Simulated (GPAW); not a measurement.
# Mg2Ge (Fm-3m): changed settings of a GW run in GPAW

What do changed inputs do to GW on Mg2Ge (Fm-3m)?

Program: GPAW 26.7.0. Level of theory: LDA and many-body steps on it, plane waves. Results are calculated unless marked as measured.

Report form: the programs' logs are mostly left out.

The database entry behind the starting cell differs from later determinations by our own check (0.1 to 0.3 % short, probably kX units), so it need not match the best structure at ambient conditions.

## 1. Set-up

It takes space group Fm-3m (No. 225, cubic). Conventional cell: a = 6.378 Å, b = 6.378 Å, c = 6.378 Å, α = 90.00°, β = 90.00°, γ = 90.00°. Nearest to Mg lie 4 Ge at 2.76 Å. Nearest to Ge lie 8 Mg at 2.76 Å. Farther neighbours are not listed.

As a file:

```cif
data_structure
_symmetry_space_group_name_H-M 'P 1'
_symmetry_Int_Tables_number 1
_cell_length_a 4.5099
_cell_length_b 4.5099
_cell_length_c 4.5099
_cell_angle_alpha 60.000
_cell_angle_beta 60.000
_cell_angle_gamma 60.000
_cell_volume 64.86
loop_
_atom_site_label
_atom_site_type_symbol
_atom_site_fract_x
_atom_site_fract_y
_atom_site_fract_z
_atom_site_occupancy
Mg1 Mg 0.25000 0.25000 0.25000 1
Mg2 Mg 0.75000 0.75000 0.75000 1
Ge3 Ge 0.00000 0.00000 0.00000 1
```

The cell and positions come from the Crystallography Open Database and are kept as given unless a step says otherwise.

## 2. Base

This step: GPAW 26.7.0; G0W0 on LDA, plane waves, PAW.

Now the one-shot GW correction: screening in the RPA, then the self-energy of the levels asked for.

run.py

```python
import json
import numpy as np
from gpaw.mpi import world
from gpaw.response.g0w0 import G0W0

gw = G0W0('full.gpw',
    filename='gw',
    kpts=[0, 5],
    bands=(10, 14),
    ecut=48,
    nbands=48,
    integrate_gamma='WS',
    ppa=True)
gw.calculate()
res = {mode: {k: v for k, v in r.items() if k != 'sigma_eskwn'}
       for mode, r in gw.all_results.items()}

if world.rank == 0:
    with open('result.json', 'w') as f:
        json.dump(res, f, default=lambda x: x.tolist())
```

Launch:

```sh
$ mpirun -n 4 gpaw python run.py
```

The job ended after 13 s (4 MPI ranks of Arm Neoverse V1, shared host; peak memory 1.1 GiB; 53 s of CPU time).

Numbers from this step:

* G0W0 gap on the points computed: 0.1814 eV
* least direct G0W0 gap on the computed points: 1.589 eV
* Z at the valence top: 0.7734
* Z at the conduction bottom: 0.7835
* starting gap on the mesh: 0.1141 eV
* k of the valence top: 0, 0, 0
* k of the conduction bottom: 0.5, 0.5, 0

The gap on the mesh goes from 0.11 eV to 0.18 eV, a correction of +0.07 eV.

## 3. Low response cutoff

run.py, as its differences from that of step 2:

```diff
@@ -9,4 +9,4 @@
     bands=(10, 14),
-    ecut=48,
-    nbands=48,
+    ecut=10,
+    nbands=75,
     integrate_gamma='WS',
```

Launch:

```sh
$ mpirun -n 4 gpaw python run.py
```

It took 17 s on 4 MPI ranks; peak memory 1.1 GiB.

This step gave:

| Property | Result |
| --- | --- |
| G0W0 gap on the points computed | 0.09176 eV |
| least direct G0W0 gap on the computed points | 1.487 eV |
| Z at the valence top | 0.8014 |
| Z at the conduction bottom | 0.7982 |
| starting gap on the mesh | 0.1141 eV |
| k of the valence top | 0, 0, 0 |
| k of the conduction bottom | 0.5, 0.5, 0 |

## 4. More bands than the file holds

run.py, as its differences from that of step 3:

```diff
@@ -9,4 +9,4 @@
     bands=(10, 14),
-    ecut=10,
-    nbands=75,
+    ecut=64,
+    nbands=924,
     integrate_gamma='WS',
```

Launch:

```sh
$ mpirun -n 4 gpaw python run.py
```

Wall time 13 s (4 MPI ranks); peak memory 0.98 GiB.

The run stopped with an error after 13 s.

The program's words: AssertionError: Increase GS-nbands or decrease chi0-nbands!

The fault put into this input: more bands than the file holds.

## 5. Side by side

Times are wall times on 4 MPI ranks of Arm Neoverse V1, shared host, good to a factor of about two.

```csv
run,mesh,bands,screening cutoff (eV),DFT gap (eV),gap on the mesh (eV),direct (eV),time
base,4×4×4,48,48,0.114,0.181,1.589,13 s
low response cutoff,4×4×4,75,10,0.114,0.092,1.487,17 s
```

## 6. Outcome

```
base                : 0.181 eV
low response cutoff : 0.092 eV
known limits        : not at the basis limit; no spin-orbit coupling; coarse k mesh
```

Low response cutoff: −0.090 eV against base (keys changed: ecut_chi and nbands; the shift is their joint effect). Bands and cutoff are finite, so the gap is not at the basis limit. The miss can reach some tenths of an eV and take either sign; the mesh is an error of its own. These stock PAW sets were not made for GW; the filled d or f shell of Ge lies in the frozen core, which bears on start and correction. In the G0W0 runs levels were corrected at 2 k points alone, so a gap called «on the mesh» is the least over those, and an edge elsewhere would be missed. The 4×4×4 mesh is coarse for this cell, which bears on the long-range parts of exchange and screening. The many-body steps are scalar-relativistic: spin-orbit coupling is not in them.

[Paths, hosts, dates, memory and timing lines, banners, echoed tables and standing remarks are left out of the program output.]

[Logs are printed without paths, hosts, clocks, repeated set-up lines and the standing remarks that a program may print on its own settings, such as how far it seeks lower states.]

[Runs of the session that timed out or met a known fault of the program may be left out.]

[Hosts, paths, dates, database ids (printed as entryN), source tags and the programs' standing remarks are cut or masked in the printed files.]
